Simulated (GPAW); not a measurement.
# MgF2 (Sellaite): changed settings of a GW run in GPAW

What do changed inputs do to GW on MgF2 (Sellaite)?

Program: GPAW 26.7.0. Level of theory: LDA and many-body steps on it, plane waves. Results are calculated unless marked as measured.

### Step 1. Starting point

The structure is tetragonal, space group P4_2/mnm (No. 136). The conventional cell has a = 4.625 Å, b = 4.625 Å, c = 3.052 Å, α = 90.00°, β = 90.00°, γ = 90.00°. Mg has 6 F at 1.98 to 2.00 Å nearest. F has 3 Mg at 1.98 to 2.00 Å nearest. Farther neighbours and most contacts between anions are not listed.

Coordinates:

```cif
data_structure
_symmetry_space_group_name_H-M 'P 1'
_symmetry_Int_Tables_number 1
_cell_length_a 4.6250
_cell_length_b 4.6250
_cell_length_c 3.0520
_cell_angle_alpha 90.000
_cell_angle_beta 90.000
_cell_angle_gamma 90.000
_cell_volume 65.28
loop_
_atom_site_label
_atom_site_type_symbol
_atom_site_fract_x
_atom_site_fract_y
_atom_site_fract_z
_atom_site_occupancy
Mg1 Mg 0.00000 0.00000 0.00000 1
Mg2 Mg 0.50000 0.50000 0.50000 1
F3 F 0.30300 0.30300 0.00000 1
F4 F 0.19700 0.80300 0.50000 1
F5 F 0.69700 0.69700 0.00000 1
F6 F 0.80300 0.19700 0.50000 1
```

The cell and positions come from the Crystallography Open Database and are kept as given unless a step says otherwise.

### Step 2. Base

This step: GPAW 26.7.0; G0W0 on LDA, plane waves, PAW.

G0W0 replaces the xc potential by the self-energy, built once from these orbitals. Only a window of levels is corrected, while the sums run over the empty bands that the input names.

File run.py:

```python
import json
import numpy as np
from gpaw.mpi import world
from gpaw.response.g0w0 import G0W0

gw = G0W0('full.gpw',
    filename='gw',
    kpts=[0],
    bands=(22, 26),
    ecut=60,
    nbands=68,
    integrate_gamma='WS',
    ppa=True)
gw.calculate()
res = {mode: {k: v for k, v in r.items() if k != 'sigma_eskwn'}
       for mode, r in gw.all_results.items()}

if world.rank == 0:
    with open('result.json', 'w') as f:
        json.dump(res, f, default=lambda x: x.tolist())
```

On the command line:

```bash
> mpirun -n 4 gpaw python run.py
```

Numbers of over 12 decimals in the logs are rounded to 6 here.

Output:

```text
Using integrator: PointIntegrator
FrequencyGridDescriptor(from 0.000+0.000j to 0.000+27.211j eV, 2 points)
Nonperiodic BCs:  [False False False]
Using integrator: PointIntegrator
FrequencyGridDescriptor(from 0.000+0.000j to 0.000+27.211j eV, 2 points)
Nonperiodic BCs:  [False False False]
  ___  _ _ _
 |   || | | |
 | | || | | |
 |__ ||_____|
 |___|

BZ k-points: Symmetries present (total): 8

  [... matrices ...]
96 k-points: 4 x 4 x 6 Monkhorst-Pack grid + [1/8,1/8,1/12]
28 k-points in the irreducible part of the Brillouin zone
       k-points in crystal coordinates                weights
   0:     0.00000000    0.00000000    0.00000000          1/96
   1:     0.00000000    0.00000000    0.16666667          2/96
   2:     0.00000000    0.00000000    0.33333333          2/96
   3:     0.00000000    0.00000000    0.50000000          1/96
   4:     0.25000000   -0.25000000    0.00000000          2/96
   5:     0.25000000   -0.25000000    0.16666667          4/96
   6:     0.25000000   -0.25000000    0.33333333          4/96
   7:     0.25000000   -0.25000000    0.50000000          2/96
   8:     0.25000000    0.00000000    0.00000000          4/96
   9:     0.25000000    0.00000000    0.16666667          8/96
          ...
  27:     0.50000000    0.50000000    0.50000000          1/96

Distributing spins, k-points and bands (1 x 1 x 4) over 4 processes
Number of blocks: 1

Quasi particle states:
k-points (IBZ indices): [0]
Band range: (22, 26)
  [... matrices ...]
Computational parameters:
Plane wave cut-off: 60 eV
Number of bands: 68
Coulomb cutoff: None
Broadening: 0.1 eV

fxc modes: GW
Kernel: RPA
Using Godby-Needs plasmon-pole approximation:
  Fitting energy: i*E0, E0 = 1.000 Hartree
Summing all q:

Calculating screened Coulomb potential
No Coulomb truncation
FrequencyGridDescriptor(from 0.000+0.000j to 0.000+27.211j eV, 2 points)
Removing empty qpoint cache files...

Calculating chi0 body with:
    Ground state adapter containing:
    Number of spins: 1
    Number of kpoints: 96
    Number of irreducible kpoints: 28
    Number of completely occupied states: 24
    Number of partially occupied states: 24
    Occupied states memory: 4.805419921875 M / cpu

    Linear response parametrization:
    q_c: [0.0, 0.0, 1.3877787807814457e-17]
    Number of frequency points: 2
    Planewave cutoff: 60.0
    Number of bands: 68
    Number of planewaves: 67
    Broadening (eta): 1e-06
    comm.size: 4
    kncomm.size: 4
    blockcomm.size: 1

    Memory estimate of potentially large arrays:
        chi0_wGG: 0.136993 M / cpu
Integrating chi0 body.

Symmetries of q_c:
    Direct symmetries (Uq -> q): 8
    Indirect symmetries (TUq -> q): 0
In total 8 allowed symmetries.

  [... matrices ...]
28 groups of equivalent kpoints. 70.833333% reduction.

Integral kind: response function
Integrating chi0 head and wings.

Symmetries of q_c:
    Direct symmetries (Uq -> q): 8
    Indirect symmetries (TUq -> q): 0
In total 8 allowed symmetries.

  [... matrices ...]
28 groups of equivalent kpoints. 70.833333% reduction.

Integral kind: response function wings

Calculating chi0 body with:
    Ground state adapter containing:
    Number of spins: 1
    Number of kpoints: 96
    Number of irreducible kpoints: 28
    Number of completely occupied states: 24
    Number of partially occupied states: 24
[... the further q-points ...]

Results:
f:      Occupation numbers
eps:     KS-eigenvalues [eV]
vxc:     KS vxc [eV]
exx:     Exact exchange [eV]
sigma:   Self-energies [eV]
dsigma:  Self-energy derivatives
Z:       Renormalization factors
qp:      QP-energies [eV]

k-point 0 (0): (0.000, 0.000, 0.000)                GW
band       f     eps     vxc     exx   sigma  dsigma       Z      qp
                                                                   GW
  22   1.000  -0.618 -24.461 -32.025   4.757  -0.201   0.832  -2.954
  23   1.000  -0.292 -24.506 -32.234   4.846  -0.203   0.831  -2.688
  24   0.000   6.475 -12.797  -7.596  -2.668  -0.113   0.899   8.751
  25   0.000  11.556 -11.691  -5.796  -2.906  -0.117   0.895  14.233
```

The job ended after 96 s (4 MPI ranks of Arm Neoverse V2, shared host; peak memory 1.9 GiB).

This step gave:

```
G0W0 gap on the points computed              : 11.44 eV
least direct G0W0 gap on the computed points : 11.44 eV
Z at the valence top                         : 0.8313
Z at the conduction bottom                   : 0.8986
starting gap on the mesh                     : 6.767 eV
k of the valence top                         : 0, 0, 0
k of the conduction bottom                   : 0, 0, 0
```

The gap on the mesh goes from 6.77 eV to 11.44 eV, a correction of +4.67 eV.

### Step 3. Point outside the list

Edit run.py of step 2 so:

```diff
@@ -7,6 +7,6 @@
     filename='gw',
-    kpts=[0],
+    kpts=[33],
     bands=(22, 26),
-    ecut=60,
-    nbands=68,
+    ecut=80,
+    nbands=106,
     integrate_gamma='WS',
```

On the command line:

```bash
> mpirun -n 4 gpaw python run.py
```

Output:

```text
Using integrator: PointIntegrator
FrequencyGridDescriptor(from 0.000+0.000j to 0.000+27.211j eV, 2 points)
Nonperiodic BCs:  [False False False]
Using integrator: PointIntegrator
FrequencyGridDescriptor(from 0.000+0.000j to 0.000+27.211j eV, 2 points)
Nonperiodic BCs:  [False False False]
  ___  _ _ _
 |   || | | |
 | | || | | |
 |__ ||_____|
 |___|

--- the script ended with ---
IndexError: index 33 is out of bounds for axis 0 with size 28
```

Run time: 12 s. Hardware: 4 MPI ranks; peak memory 0.62 GiB.

The run stopped with an error after 12 s.

The program's words: IndexError: index 33 is out of bounds for axis 0 with size 28

The fault put into this input: point outside the list.

### Step 4. The runs together

Times are wall times on 4 MPI ranks of Arm Neoverse V2, shared host, good to a factor of about two.

| run | mesh | bands | screening cutoff (eV) | DFT gap (eV) | gap on the mesh (eV) | direct (eV) | time |
| --- | --- | --- | --- | --- | --- | --- | --- |
| base | 4×4×6 | 68 | 60 | 6.767 | 11.439 | 11.439 | 96 s |

### Step 5. Summary of results

| Quantity | Value |
| --- | --- |
| base | 11.439 eV |
| known limits | not at the basis limit |

**Reading.** Bands and cutoff are finite, so the gap is not at the basis limit. The miss can reach some tenths of an eV and take either sign; the mesh is an error of its own. These stock PAW sets were not made for GW. In the G0W0 run levels were corrected at 1 k point alone, so a gap called «on the mesh» is the least over those, and an edge elsewhere would be missed.

[Paths, hosts, dates, memory and timing lines, banners, echoed tables and standing remarks are left out of the program output.]

[Logs are printed without paths, hosts, clocks, repeated set-up lines and the standing remarks that a program may print on its own settings, such as how far it seeks lower states.]

[Runs of the session that timed out or met a known fault of the program may be left out.]

[Hosts, paths, dates, database ids (printed as entryN), source tags and the programs' standing remarks are cut or masked in the printed files.]
